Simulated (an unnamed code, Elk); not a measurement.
# How CaP2 (model structure) absorbs and reflects light

Aim: the dielectric function of CaP2 (model structure), and the optical constants that follow from it. The cell was made here by substitution or stacking, whether or not such a phase is known. It was built so: All N replaced by P and Sr replaced by Ca in the I4/mmm structure of SrN2. The cell is first relaxed with the unnamed code.

Calculated with Elk 11.2.3 (patched build); DFT, PBE, all-electron APW+lo, Dirac cores, scalar-relativistic bands, independent-particle optical response without local fields.

## (1) The starting structure

Symmetry: I4/mmm, No. 139, tetragonal system. The conventional cell has a = 4.351 Å, b = 4.351 Å, c = 7.172 Å, α = 90.00°, β = 90.00°, γ = 90.00°. Ca has 10 P at 2.89 to 3.16 Å nearest. Nearest to P lie 1 P at 1.40 Å and 5 Ca at 2.89 to 3.16 Å. All N replaced by P and Sr replaced by Ca in the I4/mmm structure of SrN2. Farther neighbours are not listed.

## (2) Relaxation

The structure was built or cut out here, so it is relaxed before any spectrum is computed.

This step: DFT, PBE, plane-wave PAW, default files, scalar-relativistic, relaxation (unnamed code).

Contents of input.yaml:

```yaml
crystal:
  lattice:
    - [-2.17572393, 2.17572393, 3.58592911]
    - [2.17572393, -2.17572393, 3.58592911]
    - [2.17572393, 2.17572393, -3.58592911]
  atoms:
    - { symbol: Ca, position: [0.0, 0.0, 0.0] }
    - { symbol: P, position: [0.5976, 0.5976, 0.0] }
    - { symbol: P, position: [0.4024, 0.4024, 0.0] }
kpoints:
  mp_grid: { grid: [7, 7, 7] }
scf:
  occupations: { method: fermi_dirac, width: 0.05 }
hamiltonian:
  xc: pbe
output:
  forces: true
  stress: true
  write_density: true
  write_potential: true
  elf: true
  volumetric_format: npy
relax:
  f_tol: 0.02
  max_steps: 50
  cell: {}
```

Started as:

```bash
$ dft run input.yaml --threads 2 --pin off --max-ram 5120MiB --backend cpu --events-out ev --progress --plain --runs-dir out
```

Numbers of over 12 decimals in the logs are rounded to 6 here.

Log:

```text
Engine: dft, aarch64-unknown-linux-gnu
Pseudopotentials: kind: paw
Pseudopotential: Ca, paw, valence charge 10, recommended cutoff 420 eV (normal), Ca.paw
Pseudopotential: P, paw, valence charge 5, recommended cutoff 420 eV (normal), P.paw
Functional definition: PBE
  parameter kappa = 0.804
  parameter beta = 0.066725
  exchange = pbe_x(kappa = kappa, mu = beta*pi^2/3)
  correlation = pbe_c(beta = beta)
Crystal: 3 atoms, lattice volume = 67.900 Å³
Basis set: ecut = 420 eV, 1299 PW (Γ), exchange–correlation on 64×64×64 points (8 copies of the dense FFT grid, shifted against one another)
Bands: 14, of which v1, the nominal top of the filled ones, is band 10 counted from 1 (9 counted from 0)
Symmetry: 16 space group operations
Space group: I4/mmm (ITA 139), of the structure as read, at distance tolerance 4.1e-5 Å
k-points: 40 of 343
Non-local potential: Ca, projectors of the file, l = 0: 3, l = 1: 2, l = 2: 2
Non-local potential: P, projectors of the file, l = 0: 2, l = 1: 2, l = 2: 2
PAW form: soft (Blöchl's): semilocal exchange-correlation on the pseudo side does not see the compensation charge
PAW one-centre angular grid: Ca, 110 points (default); XC on 64 Gauss nodes
PAW one-centre angular grid: P, 110 points (default); XC on 64 Gauss nodes
Initial density: superposition of atomic densities (neutral atoms: chi_scale 0, normalization atom), corrected by the library's trained network
Initial wavefunctions: pseudopotential atomic-orbital guess
Functional: x = pbe(κ = 0.804, μ = 0.219515), c = pbe(β = 0.066725)
SCF iter   1: F=—  HF=-3316.924450 eV  |F-HF|=—  |Δ(HF+E_count)|=         —  Δρ=1.01e-2  dr2=1.24e-1  ethr=1.77e-3  ⟨swp⟩=9.1  Hψ=4837  notcnv=0
preconditioner: auto → Kerker (q_TF=auto, 2.225 Å⁻¹)  [metal: Δε(μ)=0.065 eV  Ē_g=6.777 eV  σ=0.050 eV  W_gap=0.31  n_scr=14 (ndim 8)  ℏωp=14.3 eV  f_vac=0.000  D(μ)=1.61/eV (n_scr^D=14)]
SCF iter   2: F=—  HF=-3316.898936 eV  |F-HF|=—  |Δ(HF+E_count)|=   2.55e-2  Δρ=5.14e-3  dr2=3.19e-2  ethr=6.20e-4  ⟨swp⟩=2.9  Hψ=1115  notcnv=0
SCF iter   3: F=—  HF=-3316.892293 eV  |F-HF|=—  |Δ(HF+E_count)|=   6.64e-3  Δρ=1.65e-3  dr2=3.22e-3  ethr=1.59e-4  ⟨swp⟩=3.4  Hψ=1152  notcnv=0
SCF iter   4: F=—  HF=-3316.892599 eV  |F-HF|=—  |Δ(HF+E_count)|=   3.06e-4  Δρ=3.58e-4  dr2=1.36e-4  ethr=1.61e-5  ⟨swp⟩=2.6  Hψ=964  notcnv=0
SCF iter   5: F=—  HF=-3316.892640 eV  |F-HF|=—  |Δ(HF+E_count)|=   4.08e-5  Δρ=9.31e-5  dr2=8.33e-6  ethr=6.82e-7  ⟨swp⟩=2.9  Hψ=977  notcnv=0
SCF iter   6: F=—  HF=-3316.892640 eV  |F-HF|=—  |Δ(HF+E_count)|=   4.01e-7  Δρ=2.15e-5  dr2=3.82e-7  ethr=4.17e-8  ⟨swp⟩=2.6  Hψ=998  notcnv=0
SCF iter   7: F=-3316.892641 eV  HF=-3316.892641 eV  |F-HF|=4.48e-9  |Δ(HF+E_count)|=   2.05e-7  Δρ=5.20e-6  dr2=2.36e-8  ethr=5.00e-10  ⟨swp⟩=10.6  Hψ=3758  notcnv=0
SCF 1 converged in 7 iterations: F = -3316.892641 eV  dr2 = 2.36e-8
  greatest PAW one-centre occupation: 0.995 electrons in one spin orbital (limit 2), on the Ca atom at site 0 (counted from 0), in its partial waves of l = 0
relax step   1: F+E_penalty+E_count = -3316.89264054 eV  Δ(F+E_penalty+E_count) = +0.000e0 eV  max|allowed force component| = 6.354e1 eV/Å  Δτ_max = 0.0000 Å  P = +66.220 GPa  Ω = 67.900 Å³  (7 SCF iters, dr2 threshold 1.00e-7 eV, accepted)
Crystal: 3 atoms, lattice volume = 65.560 Å³
Basis set: ecut = 420 eV, 1253 PW (Γ), exchange–correlation on 64×64×64 points (8 copies of the dense FFT grid, shifted against one another)
Initial density: handed on by an earlier stage of this run
Initial wavefunctions: those handed on with the density
SCF iter   1: F=—  HF=-3329.144534 eV  |F-HF|=—  |Δ(HF+E_count)|=         —  Δρ=4.17e-2  dr2=1.20e0  ethr=3.10e-3  ⟨swp⟩=8.5  Hψ=4262  notcnv=0
preconditioner: auto → Kerker (q_TF=auto, 2.238 Å⁻¹)  [metal: Δε(μ)=0.124 eV  Ē_g=7.937 eV  σ=0.050 eV  W_gap=0.43  n_scr=14 (ndim 8)  ℏωp=15.9 eV  f_vac=0.000  D(μ)=2.05/eV (n_scr^D=14)]
SCF iter   2: F=—  HF=-3328.817303 eV  |F-HF|=—  |Δ(HF+E_count)|=   3.27e-1  Δρ=2.08e-2  dr2=2.67e-1  ethr=3.10e-3  ⟨swp⟩=3.0  Hψ=1195  notcnv=0
SCF iter   3: F=—  HF=-3328.732700 eV  |F-HF|=—  |Δ(HF+E_count)|=   8.46e-2  Δρ=1.87e-3  dr2=2.35e-3  ethr=1.34e-3  ⟨swp⟩=3.0  Hψ=1079  notcnv=0
SCF iter   4: F=—  HF=-3328.731639 eV  |F-HF|=—  |Δ(HF+E_count)|=   1.06e-3  Δρ=6.54e-4  dr2=4.45e-4  ethr=1.17e-5  ⟨swp⟩=3.0  Hψ=1023  notcnv=0
SCF iter   5: F=—  HF=-3328.731675 eV  |F-HF|=—  |Δ(HF+E_count)|=   3.60e-5  Δρ=2.19e-4  dr2=4.60e-5  ethr=2.23e-6  ⟨swp⟩=2.1  Hψ=834  notcnv=0
SCF iter   6: F=—  HF=-3328.731676 eV  |F-HF|=—  |Δ(HF+E_count)|=   5.16e-7  Δρ=4.85e-5  dr2=2.77e-6  ethr=2.30e-7  ⟨swp⟩=2.7  Hψ=869  notcnv=0
SCF iter   7: F=-3328.731676 eV  HF=-3328.731676 eV  |F-HF|=1.89e-8  |Δ(HF+E_count)|=   6.14e-7  Δρ=1.03e-5  dr2=9.90e-8  ethr=1.50e-9  ⟨swp⟩=11.2  Hψ=3919  notcnv=0
SCF 2 converged in 7 iterations: F = -3328.731676 eV  dr2 = 9.90e-8
relax step   2: F+E_penalty+E_count = -3328.73167615 eV  Δ(F+E_penalty+E_count) = -1.184e1 eV  max|allowed force component| = 8.439e0 eV/Å  Δτ_max = 0.1982 Å  P = +13.456 GPa  Ω = 65.560 Å³  energy of the carried Pulay correction = +3.311e-4 eV  (7 SCF iters, dr2 threshold 3.00e-7 eV, accepted)
Crystal: 3 atoms, lattice volume = 64.852 Å³
Basis set: ecut = 420 eV, 1241 PW (Γ), exchange–correlation on 64×64×64 points (8 copies of the dense FFT grid, shifted against one another)
iter 1 solved again at ethr=1.92e-4 eV; its pass at ethr=3.10e-3 eV (dr2=3.84e-2 eV) is discarded
SCF iter   1: F=—  HF=-3329.379656 eV  |F-HF|=—  |Δ(HF+E_count)|=         —  Δρ=7.19e-3  dr2=4.02e-2  ethr=1.92e-4  ⟨swp⟩=2.0  Hψ=4923  notcnv=0
preconditioner: auto → Kerker (q_TF=auto, 2.243 Å⁻¹)  [metal: Δε(μ)=0.033 eV  Ē_g=8.146 eV  σ=0.050 eV  W_gap=0.16  n_scr=14 (ndim 8)  ℏωp=16.0 eV  f_vac=0.000  D(μ)=1.93/eV (n_scr^D=14)]
SCF iter   2: F=—  HF=-3329.368874 eV  |F-HF|=—  |Δ(HF+E_count)|=   1.08e-2  Δρ=4.18e-3  dr2=1.48e-2  ethr=1.92e-4  ⟨swp⟩=1.8  Hψ=649  notcnv=0
SCF iter   3: F=—  HF=-3329.363250 eV  |F-HF|=—  |Δ(HF+E_count)|=   5.62e-3  Δρ=7.23e-4  dr2=6.48e-4  ethr=7.39e-5  ⟨swp⟩=2.2  Hψ=935  notcnv=0
SCF iter   4: F=—  HF=-3329.363180 eV  |F-HF|=—  |Δ(HF+E_count)|=   7.01e-5  Δρ=2.27e-4  dr2=5.87e-5  ethr=3.24e-6  ⟨swp⟩=2.4  Hψ=863  notcnv=0
SCF iter   5: F=—  HF=-3329.363190 eV  |F-HF|=—  |Δ(HF+E_count)|=   1.03e-5  Δρ=6.36e-5  dr2=3.35e-6  ethr=2.94e-7  ⟨swp⟩=2.4  Hψ=956  notcnv=0
SCF iter   6: F=-3329.363193 eV  HF=-3329.363193 eV  |F-HF|=1.50e-7  |Δ(HF+E_count)|=   2.65e-6  Δρ=1.51e-5  dr2=1.56e-7  ethr=1.50e-9  ⟨swp⟩=9.0  Hψ=4088  notcnv=0
SCF 3 converged in 6 iterations: F = -3329.363193 eV  dr2 = 1.56e-7
relax step   3: F+E_penalty+E_count = -3329.36319294 eV  Δ(F+E_penalty+E_count) = -6.315e-1 eV  max|allowed force component| = 4.927e0 eV/Å  Δτ_max = 0.0116 Å  P = +8.282 GPa  Ω = 64.852 Å³  energy of the carried Pulay correction = +4.336e-4 eV  (6 SCF iters, dr2 threshold 3.00e-7 eV, accepted)
[... from here on, the SCF cycles and remarks between the steps are left out ...]
relax step   4: F+E_penalty+E_count = -3329.76135019 eV  Δ(F+E_penalty+E_count) = -3.982e-1 eV  max|allowed force component| = 1.521e0 eV/Å  Δτ_max = 0.0216 Å  P = +3.546 GPa  Ω = 64.141 Å³  energy of the carried Pulay correction = +5.376e-4 eV  (6 SCF iters, dr2 threshold 3.00e-7 eV, accepted)
relax step   5: F+E_penalty+E_count = -3329.81131869 eV  Δ(F+E_penalty+E_count) = -4.997e-2 eV  max|allowed force component| = 1.569e-1 eV/Å  Δτ_max = 0.0237 Å  P = +0.416 GPa  Ω = 66.050 Å³  energy of the carried Pulay correction = +2.608e-4 eV  (5 SCF iters, dr2 threshold 3.00e-7 eV, accepted)
relax step   6: F+E_penalty+E_count = -3329.82393487 eV  Δ(F+E_penalty+E_count) = -1.262e-2 eV  max|allowed force component| = 1.250e-2 eV/Å  Δτ_max = 0.0026 Å  P = +0.458 GPa  Ω = 65.408 Å³  energy of the carried Pulay correction = +3.529e-4 eV  (5 SCF iters, dr2 threshold 3.00e-7 eV, accepted)
relax step   7: F+E_penalty+E_count = -3329.82974555 eV  Δ(F+E_penalty+E_count) = -5.811e-3 eV  max|allowed force component| = 3.875e-2 eV/Å  Δτ_max = 0.0122 Å  P = -0.175 GPa  Ω = 66.227 Å³  energy of the carried Pulay correction = +2.354e-4 eV  (5 SCF iters, dr2 threshold 3.00e-7 eV, accepted)
relax step   8: F+E_penalty+E_count = -3329.83078285 eV  Δ(F+E_penalty+E_count) = -1.037e-3 eV  max|allowed force component| = 7.455e-3 eV/Å  Δτ_max = 0.0028 Å  P = -0.003 GPa  Ω = 65.831 Å³  energy of the carried Pulay correction = +2.921e-4 eV  (5 SCF iters, dr2 threshold 3.00e-7 eV, accepted)
relax step   9: F+E_penalty+E_count = -3329.83081246 eV  Δ(F+E_penalty+E_count) = -2.961e-5 eV  max|allowed force component| = 4.243e-4 eV/Å  Δτ_max = 0.0010 Å  P = -0.003 GPa  Ω = 65.825 Å³  energy of the carried Pulay correction = +2.930e-4 eV  (5 SCF iters, dr2 threshold 8.82e-9 eV, accepted)
relax step  10: F+E_penalty+E_count = -3329.83267162 eV  Δ(F+E_penalty+E_count) = -1.859e-3 eV  max|allowed force component| = 1.795e-3 eV/Å  Δτ_max = 0.0000 Å  P = +0.037 GPa  Ω = 65.825 Å³  stress off target by 1.30e-1 GPa  SCF on the basis re-selected at this cell (its energy is not comparable with the rows above)  (4 SCF iters)
relax step  11: F+E_penalty+E_count = -3329.83270936 eV  Δ(F+E_penalty+E_count) = -3.774e-5 eV  max|allowed force component| = 5.648e-4 eV/Å  Δτ_max = 0.0010 Å  P = +0.004 GPa  Ω = 65.864 Å³  energy of the carried Pulay correction = -3.951e-6 eV  (4 SCF iters, dr2 threshold 4.26e-8 eV, accepted)
iter 1 solved again at ethr=2.34e-7 eV; its pass at ethr=3.10e-3 eV (dr2=4.67e-5 eV) is discarded
SCF iter   1: F=—  HF=-3329.832712 eV  |F-HF|=—  |Δ(HF+E_count)|=         —  Δρ=5.41e-6  dr2=1.58e-8  ethr=2.34e-7  ⟨swp⟩=4.4  Hψ=6046  notcnv=0
eigensolver tolerance schedule: the retry pair's looser diagonalisation over-reported the residual by 2960.15 of it (diagonalisation noise at 0.29 of the residual, at the tolerance the schedule requests for it); recorded, not acted on — ethr = c·dr2/N_el stays at c = 1.0e-1
SCF iter   2: F=—  HF=-3329.832713 eV  |F-HF|=—  |Δ(HF+E_count)|=   1.27e-6  Δρ=3.56e-6  dr2=7.79e-9  ethr=7.89e-11  ⟨swp⟩=3.7  Hψ=1230  notcnv=0
SCF iter   3: F=—  HF=-3329.832713 eV  |F-HF|=—  |Δ(HF+E_count)|=   9.07e-9  Δρ=9.24e-7  dr2=5.62e-10  ethr=3.90e-11  ⟨swp⟩=2.1  Hψ=776  notcnv=0
SCF iter   4: F=—  HF=-3329.832713 eV  |F-HF|=—  |Δ(HF+E_count)|=  2.93e-10  Δρ=4.31e-7  dr2=1.65e-10  ethr=2.81e-12  ⟨swp⟩=2.2  Hψ=741  notcnv=0
SCF iter   5: F=-3329.832713 eV  HF=-3329.832713 eV  |F-HF|=4.55e-13  |Δ(HF+E_count)|=  6.59e-11  Δρ=5.96e-8  dr2=1.95e-12  ethr=1.00e-12  ⟨swp⟩=6.8  Hψ=3635  notcnv=0
SCF 12 converged in 5 iterations: F = -3329.832713 eV  dr2 = 1.95e-12
relax step  12: F+E_penalty+E_count = -3329.83271313 eV  Δ(F+E_penalty+E_count) = -3.775e-6 eV  max|allowed force component| = 5.531e-4 eV/Å  Δτ_max = 0.0000 Å  P = +0.004 GPa  Ω = 65.864 Å³  stress off target by 1.17e-2 GPa  SCF on the basis re-selected at this cell (its energy is not comparable with the rows above)  (5 SCF iters)
basis re-selected at this cell: Δ(F+E_penalty+E_count) = -3.775e-6 eV, ΔP = +0.000 GPa vs the last step (what re-selecting the basis moved, of the pressure what is left beyond the Pulay correction that the steps carried, after the strain that the cell walked since its last selection, with what the two solves' SCF thresholds leave and, on support functions, any second-order correction that the steps lacked; it is no m [...]
SCF converged after 5 iterations
Free energy (F): -3329.832713 eV
Harris-Foulkes:  -3329.832713 eV  (|F-HF|=4.55e-13)
Internal energy: -3329.813721 eV  (E = F + TS)
E sigma→0 (E₀):  -3329.823217 eV
Entropy (-TS):   -0.018992 eV (-6.331 meV/atom)
Fermi energy:    7.593651 eV
--- Per-component energies (eV) ---
  E_band       = -127.867308
  E_kinetic    = 417.755461
  E_local      = -874.679044  (includes V_loc(G=0)·N_el)
  E_nonlocal   = 131.554652
  E_hartree    = 284.712469
  E_xc         = -259.936145
  E_vxc        = -292.343956  (∫ρ·V_xc dr)
  E_paw        = -1997.025218  (= ΣΔE_a)
  E_vpaw       = -79.579362  (= ΣTr[D̂ρ^β])
  E_aug_tail   = 0.000000  (compensation charges beyond the density's cutoff)
  E_ewald      = -1032.195897
  E_smearing   = -0.018992  (= −TS)
  E_closure    = 0.000000  (closes the sum)
  Σ components = -3329.832713   (vs F -3329.832713, Δ=0.00e0)
--- Forces (eV/Å), atoms counted from 1 ---
  atom   1  Ca     0.00000000     0.00000000     0.00000000
  atom   2  P      0.00000000     0.00000000     0.00055309
  atom   3  P      0.00000000    -0.00000000    -0.00055309
  max |Σ_I F_I| component: 2.78e-17 eV/Å
--- Stress (GPa, compression-positive) ---
        0.000534       0.000000       0.000000
        0.000000       0.000534       0.000000
        0.000000      -0.000000       0.011726
  P = ⅓ Tr σ = 0.0043 GPa (0.043 kbar)
--- Band table (eV; the first three rows and the last of 40) ---
  k-point 0: bands = [... 6 lower, 2.4959, 5.7101, 5.7101, 6.4319, 6.4319, 8.9469, 10.1519, 10.3511]
  k-point 1: bands = [... 6 lower, 2.5284, 4.9363, 5.3202, 5.9293, 6.9778, 9.8247, 10.1999, 10.6659]
  k-point 2: bands = [... 6 lower, 2.4752, 4.3652, 4.7932, 5.0973, 7.8598, 10.9002, 11.1264, 11.4824]
  k-point 39: bands = [... 6 lower, 3.8245, 4.5595, 5.4658, 8.6357, 8.9853, 9.3868, 10.2878, 11.0362]
--- Relaxed structure (10 steps of the walk, 10 accepted, 2 SCFs on fresh bases) ---
  F+E_penalty+E_count = -3329.83271313 eV   max|allowed force component| = 5.531e-4 eV/Å   (the final SCF, on the basis selected at the relaxed cell)
  cell:  # Å, volume = 65.8636 Å³
    - [-2.034362, 2.034362, 3.978586]
    - [2.034362, -2.034362, 3.978586]
    - [2.034362, 2.034362, -3.978586]
  atoms:
    - { symbol: Ca, position: [2.842080841180867e-18, 2.8420808411808862e-18, 0] }
    - { symbol: P, position: [0.630732, 0.630732, 0] }
    - { symbol: P, position: [0.369268, 0.369268, 0] }
```

It took 15 s on 2 threads of Arm Neoverse V2, shared host; peak memory 0.35 GiB; 28 s of CPU time.

Step by step:

```tsv
step	energy less that of the first step (eV)	largest force component (eV/Å)	pressure (GPa)	volume (Å³)
1	0.0000	63.5435	66.22	67.90
2	-11.8390	8.4388	13.46	65.56
3	-12.4706	4.9271	8.28	64.85
4	-12.8687	1.5211	3.55	64.14
5	-12.9187	0.1569	0.42	66.05
6	-12.9313	0.0125	0.46	65.41
7	-12.9371	0.0387	-0.17	66.23
8	-12.9381	0.0075	0.00	65.83
9	-12.9382	0.0004	0.00	65.82
10*	-12.9400	0.0018	0.04	65.82
11	-12.9401	0.0006	0.00	65.86
12*	-12.9401	0.0006	0.00	65.86
```

Relaxation steps marked * repeat the geometry before them on a plane-wave basis chosen anew for their cell, so energy and pressure can jump there.

The run keeps the 16 symmetry operations that it works with, so distortions that break them were not tested.

```tsv
conventional cell, symmetrised	before	after	change
a (Å)	4.351	4.069	-6.5 %
b (Å)	4.351	4.069	-6.5 %
c (Å)	7.172	7.957	+10.9 %
volume (Å³/atom)	22.63	21.95	-3.0 %
```

The atoms that moved most (Å, as changes of fractional coordinates times the final cell):

```tsv
atom	dx	dy	dz	length
P2	0.000	0.000	0.264	0.264
P3	0.000	0.000	-0.264	0.264
```

Final coordinates:

```cif
data_structure
_symmetry_space_group_name_H-M 'P 1'
_symmetry_Int_Tables_number 1
_cell_length_a 4.9098
_cell_length_b 4.9098
_cell_length_c 4.9098
_cell_angle_alpha 131.044
_cell_angle_beta 131.044
_cell_angle_gamma 71.743
_cell_volume 65.86
loop_
_atom_site_label
_atom_site_type_symbol
_atom_site_fract_x
_atom_site_fract_y
_atom_site_fract_z
_atom_site_occupancy
Ca1 Ca 0.00000 0.00000 0.00000 1
P2 P 0.63073 0.63073 0.00000 1
P3 P 0.36927 0.36927 0.00000 1
```

The relaxation ends with a largest force component of 5.5e-4 eV/Å and a pressure of 0.00 GPa.

[end of part 1 of 2]

[Machine, clock and banner lines and Python warnings are left out of the logs.]

[Logs are printed without paths, hosts, clocks, repeated set-up lines and the standing remarks that a program may print on its own settings, such as how far it seeks lower states.]

[Hosts, paths, dates, database ids (printed as entryN), source tags and the programs' standing remarks are cut or masked in the printed files.]
